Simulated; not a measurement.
# GdS: which magnetic order is lowest

Does GdS prefer parallel or opposed moments?

Program: an electronic-structure code. Level of theory: PBEsol with U = 6 eV on Gd f; plane-wave spin-polarised DFT, collinear, default PAW files, self-consistent single point. Results are calculated unless marked as measured.

Most raw output is cut from this account.

In doubt: warnings of the run leave room for a lower electronic state (step 4), so energies may not be the lowest and differences between runs may mislead.

## 1. The structure

It takes space group Fm-3m (No. 225, cubic). Conventional cell: a = 5.591 Å, b = 5.591 Å, c = 5.591 Å, α = 90.00°, β = 90.00°, γ = 90.00°. Gd has 6 S at 2.80 Å nearest. S has 6 Gd at 2.80 Å nearest. Farther neighbours and most contacts between anions are not listed.

## 2. Start 1: ferro +

The first start has every moment pointing the same way.

Input file input.yaml:

```yaml
crystal:
  lattice:
    - [0.0, 2.7955983963, 2.7955983963]
    - [2.7955983963, 0.0, 2.7955983963]
    - [2.7955983963, 2.7955983963, 0.0]
  atoms:
    - { symbol: Gd, position: [0.0, 0.0, 0.0], spin: 7.0 }
    - { symbol: S, position: [0.5, 0.5, 0.5] }
magnetization:
  spin_polarized: true
kpoints:
  mp_grid: { grid: [10, 10, 10] }
hamiltonian:
  xc: pbesol
  hubbard: { sites: [{ species: Gd, l: f, u_eff: 6.0 }] }
scf:
  occupations: { method: fermi_dirac, width: 0.05 }
checkpoint:
  write: ground.run
  compress: false
  write_wavefunctions: false
  write_every: 100000
```

Launch:

```console
$ dft run input.yaml --threads 4 --pin off --max-ram 8192MiB --backend cpu --events-out ev --progress --plain --runs-dir out
```

Wall time 2.3 s (4 threads of Arm Neoverse V2, shared host); peak memory 0.42 GiB; 6.3 s of CPU time.

Site moment by atom:

| atom | site moment (μB) |
| --- | --- |
| Gd1 | 7.04 |
| S2 | -0.03 |

The run ends ferromagnetic, with moments up to 7.04 μB.

## 3. Run 2 (antiferro q=(0,0,1/2) +−)

Wavevectors q are in fractions of the reciprocal vectors of the first cell as typed.

Opposed moments come next; the k mesh has the same density, so that energies compare.

This order needs a doubled cell of 4 atoms.

input.yaml, the sections that differ from step 2:

```yaml
crystal:
  lattice:
    - [0.0, 2.7955983963, 2.7955983963]
    - [2.7955983963, 0.0, 2.7955983963]
    - [5.5911967926, 5.5911967926, 0.0]
  atoms:
    - { symbol: Gd, position: [0.0, 0.0, 0.0], spin: 7.0 }
    - { symbol: Gd, position: [0.0, 0.0, 0.5], spin: -7.0 }
    - { symbol: S, position: [0.5, 0.5, 0.25] }
    - { symbol: S, position: [0.5, 0.5, 0.75] }
kpoints:
  mp_grid: { grid: [10, 10, 5] }
# magnetization, hamiltonian, scf, checkpoint: as in step 2
```

The job ended after 4.7 s (4 threads; peak memory 0.67 GiB; 16 s of CPU time).

Site moment by atom:

| atom | site moment (μB) |
| --- | --- |
| Gd1 | 7.07 |
| Gd2 | -7.07 |
| S3 | 0.00 |
| S4 | 0.00 |

The run ends antiferromagnetic, with moments up to 7.07 μB, 11.3 meV an atom below the first run in free energy.

## 4. Start 3: antiferro q=(0,1/2,1/2) +−

The density is converged from the given moments; the state reached depends on that start.

The cell is doubled to 4 atoms to hold this order.

This run holds the same structure in another cell (b 3.954 → 7.907 Å, c 7.907 → 6.848 Å, α 60.0 → 30.0°, β 60.0 → 54.7°).

input.yaml, the sections that differ from step 3:

```yaml
crystal:
  lattice:
    - [0.0, 2.7955983963, 2.7955983963]
    - [5.5911967926, 0.0, 5.5911967926]
    - [5.5911967926, 2.7955983963, 2.7955983963]
  atoms:
    - { symbol: Gd, position: [0.0, 0.0, 0.0], spin: 7.0 }
    - { symbol: Gd, position: [0.0, 0.5, 0.0], spin: -7.0 }
    - { symbol: S, position: [0.5, 0.0, 0.5] }
    - { symbol: S, position: [0.5, 0.5, 0.5] }
kpoints:
  mp_grid: { grid: [10, 5, 10] }
# magnetization, hamiltonian, scf, checkpoint: as in step 3
```

Run time: 4.9 s. Hardware: 4 threads; peak memory 0.72 GiB.

Site moment by atom:

| atom | site moment (μB) |
| --- | --- |
| Gd1 | 7.03 |
| Gd2 | -7.03 |
| S3 | 0.01 |
| S4 | -0.01 |

The run ends antiferromagnetic, with moments up to 7.03 μB, 0.917 meV an atom below the first run in free energy.

## 5. The states side by side

Lowest of the starts tried; no proof of the ground state. Ranking, by row:

| typed order | final state | order kept | energy over the lowest (meV an atom) | energy (meV a magnetic atom) | largest moment (μB) | net moment (μB a cell) | atoms |
| --- | --- | --- | --- | --- | --- | --- | --- |
| antiferro q=(0,0,1/2) +- | antiferromagnetic | yes | 0 | 0 | 7.071 | 0 | 4 |
| antiferro q=(0,1/2,1/2) +- | antiferromagnetic | yes | 10.42 | 20.84 | 7.03 | 0 | 4 |
| ferro + | ferromagnetic | yes | 11.34 | 22.67 | 7.041 | 7.193 | 2 |

## 6. Check by the couplings

Couplings from a run on the lowest state (constrained moments), the nearest shells, then any above a tenth of the largest J:

| pair | distance (Å) | mean J (meV) | range within the shell (meV) |
| --- | --- | --- | --- |
| Gd–Gd | 3.95 | -0.645 | 0.021 |
| Gd–Gd | 5.59 | -1.65 | 0 |
| Gd–Gd | 6.85 | 0.296 | 0.11 |
| Gd–Gd | 7.91 | 0.0221 | 0.046 |
| Gd–Gd | 8.84 | 0.175 | 0.0062 |
| Gd–Gd | 9.68 | -0.00155 | 0.028 |
| Gd–Gd | 10.46 | -0.0378 | 0.048 |

With E = −Σ J e·e over ordered pairs, summed pair by pair out to 11.18 Å, the orders cost (meV a magnetic atom):

| typed order | self-consistent | from the couplings |
| --- | --- | --- |
| antiferro q=(0,0,1/2) +- | 0.0 | 0.0 |
| antiferro q=(0,1/2,1/2) +- | 20.8 | 20.2 |
| ferro + | 22.7 | 17.9 |

## 7. Summary of results

```
lowest state found                : antiferromagnetic (typed antiferro q=(0,0,1/2) +−)
largest site moment in that state : 7.07 μB
net moment a cell in that state   : 0 μB
next state                        : antiferromagnetic, 20.8 meV a magnetic atom higher
```

**Reading.** Of the runs that finished, the antiferromagnetic state from the start «antiferro q=(0,0,1/2) +−» lies lowest, with moments up to 7.07 μB, 21 meV a magnetic atom below the next, another antiferromagnetic state. The moments on Gd change by no more than 1 % between the orders, so they keep their size. A coupling run on the lowest state with moments reads a negative rotation (-1.3 meV a cell at q = (0.00, -0.50, 0.00) of its cell, a point of a coarse mesh), so another order, collinear or not, may lie lower; for orders in the ranking the self-consistent energies outweigh this reading. The couplings rank the orders otherwise than the self-consistent runs; why was not tested.

Caveats: Only free energies at a smearing of 0.05 eV are compared; with states at the Fermi level the differences shift at zero width. Only 3 distinct end states were reached, which is no proof of the ground state: further patterns and wavevectors are not in the ranking. The cell is a computed entry of a database, at its computed volume; whether it is the phase that this substance takes at low temperature was not checked, so the results belong to this structure alone. The 4f shell is half filled, so it carries no orbital moment to first order.

[Logs and program files are shortened in this print: banners, set-up blocks, solver, clock and traceback lines can be left out without a mark of their own.]

[Logs are printed without paths, hosts, clocks, repeated set-up lines and the standing remarks that a program may print on its own settings, such as how far it seeks lower states.]

[Hosts, paths, dates, database ids (printed as entryN), source tags and the programs' standing remarks are cut or masked in the printed files.]

[Where a cell is said to come from a database of computed structures, the database is the Materials Project.]
